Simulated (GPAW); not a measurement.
# Cost against accuracy in the optics of InAs, part 2 of 2

How far do the settings move the optical read-outs of InAs? The cell comes from an older database entry, whose edges can differ from later determinations, mostly by under a per cent.

GPAW 26.7.0; DFT, RPBE, plane-wave PAW (GPAW data sets), scalar-relativistic, RPA, optical limit.

So far. Step 6 (Carrier damping, 0.4 eV): The conductivity's main peak above 1 eV stays at 4.29 eV and the centre of weight of the strongest loss peak stays at 14.1 eV, at about the same cost with the bands' step included (this step alone took 15 s, against 14 s).

The database entry behind the starting cell differs from later determinations by our own check (about 0.4 % short), so it need not match the best structure at ambient conditions.

### 8. Coarser mesh, 8×8×8

The spectrum is a sum over the zone, so the mesh is the first thing to converge.

This step: DFT, RPBE, plane-wave PAW (GPAW data sets), scalar-relativistic, bands at fixed density (GPAW 26.7.0).

nscf.py

```python
from ase.dft.bandgap import bandgap
from gpaw import GPAW, FermiDirac

calc = GPAW('gs.gpw').fixed_density(kpts={'size': (8, 8, 8), 'gamma': True}, nbands=43, convergence={'bands': 37},
                                    occupations=FermiDirac(0.05), txt='nscf.txt')
print('gap (eV)', bandgap(calc, output=None)[0])
print('direct gap (eV)', bandgap(calc, direct=True, output=None)[0])
print('top band over the Fermi level (eV)', min(calc.get_eigenvalues(kpt=k)[36] for k in range(len(calc.get_ibz_k_points()))) - calc.get_fermi_level())
calc.write('full.gpw', mode='all')
```

Command:

```sh
> OMP_NUM_THREADS=1 python nscf.py
```

Numbers of over 12 decimals in the logs are rounded to 6 here.

What it wrote:

```text
Diagonalizing LCAO Hamiltonian
Converting LCAO to pw mode
convergence criteria:
- Maximum integral of absolute [eigenst]ate change: 4e-08 eV^2 / valence electron
maximum number of iterations: 150

SCF iterations
|iter     |      energy | eigst |  dens |
|iter:   1||             | +3.47 |       |
|iter:   2||             | +2.08 |       |
|iter:   3||             | +1.09 |       |
[...]
|iter:  15||             | -6.79 |       |
|iter:  16||             | -7.22 |       |
|iter:  17||             | -7.73c|       |
SCF steps: 17
  __  _  _
 | _ |_)|_||  |
 |__||  | ||/\| - 26.7.0

Versions:
  Python: 3.12.14
  ASE:    3.29.0
  Numpy:  2.5.5
  Scipy:  1.18.1
  Libxc:  7.0.0

Input parameters:
  mode=PW(ecut=400.0),
  convergence={'bands': 37},
  gpts=array([20, 20, 20]),
  kpts=MonkhorstPack(size=(8, 8, 8), gamma=True),
  maxiter=150,
  nbands=43,
  occupations=Occupations(name='fermi-dirac', width=0.05, fixmagmom=False),
  parallel={},
  xc=XC(name='RPBE')

--- standard output ---
gap (eV) 0.0
direct gap (eV) 0.0
top band over the Fermi level (eV) 30.292517
```

Run time: 19 s. Hardware: 1 thread of Intel Xeon Platinum 8375C at 2.90GHz (Ice Lake), shared host; peak memory 0.16 GiB.

### 9. Dielectric function on the coarser mesh, 8×8×8

This step: DFT, RPBE, plane-wave PAW (GPAW data sets), scalar-relativistic, RPA, optical limit (GPAW 26.7.0).

df.py

```python
from gpaw.response.df import DielectricFunction

df = DielectricFunction('full.gpw', frequencies={'type': 'nonlinear', 'domega0': 0.03, 'omega2': 8},
                        ecut=80,
                        eta=0.15,
                        nbands=37,
                        rate=0.05,
                        txt='df.txt')
for direction in ['x']:
    df.get_dielectric_function(xc='RPA', direction=direction, filename=f'df_{direction}.csv')
```

Command:

```sh
> OMP_NUM_THREADS=1 python df.py
```

What it wrote:

```text
Using integrator: PointIntegrator
NonLinearFrequencyDescriptor(from 0.000 to 49.462 eV, 464 points)
Nonperiodic BCs:  [False False False]
Using integrator: PointIntegrator
NonLinearFrequencyDescriptor(from 0.000 to 49.462 eV, 464 points)
Nonperiodic BCs:  [False False False]
Using integrator: PointIntegrator

Calculating chi0 body with:
    Ground state adapter containing:
    Number of spins: 1
    Number of kpoints: 512
    Number of irreducible kpoints: 29
    Number of completely occupied states: 6
    Number of partially occupied states: 10

[...]
Integral kind: spectral function wings

Calculating drude chi0 with:
    Number of frequency points:464
    Plasma frequency decay rate: 0.05 eV

    Ground state adapter containing:
    Number of spins: 1
    Number of kpoints: 512
    Number of irreducible kpoints: 29
    Number of completely occupied states: 6
    Number of partially occupied states: 10

Symmetries of q_c:
    Direct symmetries (Uq -> q): 24
    Indirect symmetries (TUq -> q): 24
In total 48 allowed symmetries.

29 groups of equivalent kpoints. 94.3359375% reduction.

Integral kind: intraband
Plasma frequency:
[[0.26-0.j 0.  -0.j 0.  -0.j]
 [0.  -0.j 0.26-0.j 0.  +0.j]
 [0.  -0.j 0.  +0.j 0.26-0.j]]
```

The job ended after 6.8 s (1 thread; peak memory 0.38 GiB).

This step gave:

```
centre of weight of the strongest loss peak in the window : 14.26 eV
```

The sum runs over mesh points 0.23 Å⁻¹ apart with no interpolation, so peaks are partly noise of the mesh, and the Drude plasma energy, a sum over the Fermi surface, isn't converged.

The Im ε has structure finer than the step of the table below, so its rows give means over 0.5 eV, whole bins alone (the curve runs from 0.305 to 25.0 eV). Peaks (eV: height): base run 2.51: 11.1, 4.24: 16.1; dielectric function on the coarser mesh, 8×8×8 1.38: 10.8, 2.06: 17.6, 3.26: 12.1, 4.16: 18.1, 5.61: 11.5.

The runs together. Im ε against photon energy; means over each step:

```csv
photon energy (eV),base run,"dielectric function on the coarser mesh, 8×8×8"
1.0,3.20,3.61
1.5,4.45,7.99
2.0,8.23,13.5
2.5,10.1,6.81
3.0,8.34,9.40
3.5,8.35,8.85
4.0,13.6,14.2
4.5,13.7,12.4
5.0,8.11,6.27
5.5,7.80,11.0
6.0,6.24,5.59
6.5,4.91,4.62
7.0,3.51,3.52
7.5,2.85,2.53
8.0,2.41,2.54
8.5,2.09,2.19
9.0,1.57,1.86
9.5,1.38,1.18
10.0,1.17,0.948
10.5,1.05,1.17
11.0,0.786,0.962
11.5,0.620,0.501
12.0,0.513,0.537
12.5,0.469,0.451
13.0,0.436,0.441
13.5,0.439,0.432
14.0,0.426,0.425
14.5,0.366,0.348
15.0,0.340,0.406
15.5,0.293,0.302
16.0,0.328,0.275
16.5,0.345,0.348
17.0,0.346,0.332
17.5,0.334,0.370
18.0,0.317,0.315
18.5,0.317,0.310
19.0,0.294,0.294
19.5,0.324,0.319
20.0,0.318,0.312
20.5,0.273,0.294
21.0,0.257,0.259
21.5,0.243,0.223
22.0,0.217,0.214
22.5,0.200,0.211
23.0,0.206,0.221
23.5,0.202,0.194
24.0,0.175,0.173
24.5,0.176,0.165
```

The centre of weight of the strongest loss peak goes from 14.1 to 14.3 eV, in 29 % of the base run's time with the bands' step included (this step alone took 6.8 s, against 14 s).

### 10. Cost and result

Times include the step that made the bands; memory is that of the last step alone.

Times are for 1 thread of Intel Xeon Platinum 8375C at 2.90GHz (Ice Lake), shared host. Results by setting:

```csv
no.,run,centre of weight of the strongest loss peak in the window (eV),time,memory (GiB)
1,"dielectric function, RPA",14.06,91 s,0.4
2,ALDA kernel,14.13,95 s,1.0
3,"carrier damping, 0.4 eV",14.06,91 s,0.4
4,tetrahedron sum,14.79,1.7 min,0.41
5,"dielectric function on the coarser mesh, 8×8×8 (k not converged)",14.26,26 s,0.38
```

### 11. Outcome

```
main peak of the optical conductivity above 1 eV, first axis          : 4.29 eV
centre of weight of the strongest loss peak in the window, first axis : 14.1 eV
```

What this shows: The centre of weight of the loss peak moves most in “tetrahedron sum” (+5 %) and “dielectric function on the coarser mesh, 8×8×8” (+1 %). It changes by under 1 % in “ALDA kernel” and “carrier damping, 0.4 eV”. The carriers' damping of 0.05 eV is typed, not computed; it shapes the response at the lowest energies. Spin-orbit coupling is left out although heavy atoms are present. The sum runs over mesh points, so small or evenly spaced maxima can still be ripples of the mesh. GPAW's carrier term has the form −ωp²/(ω + i·rate)², which damps like twice the rate and fails at low energy, so the curves leave the lowest energies out.

[Machine, clock and banner lines and Python warnings are left out of the logs.]

[Logs are printed without paths, hosts, clocks, repeated set-up lines and the standing remarks that a program may print on its own settings, such as how far it seeks lower states.]

[Hosts, paths, dates, database ids (printed as entryN), source tags and the programs' standing remarks are cut or masked in the printed files.]
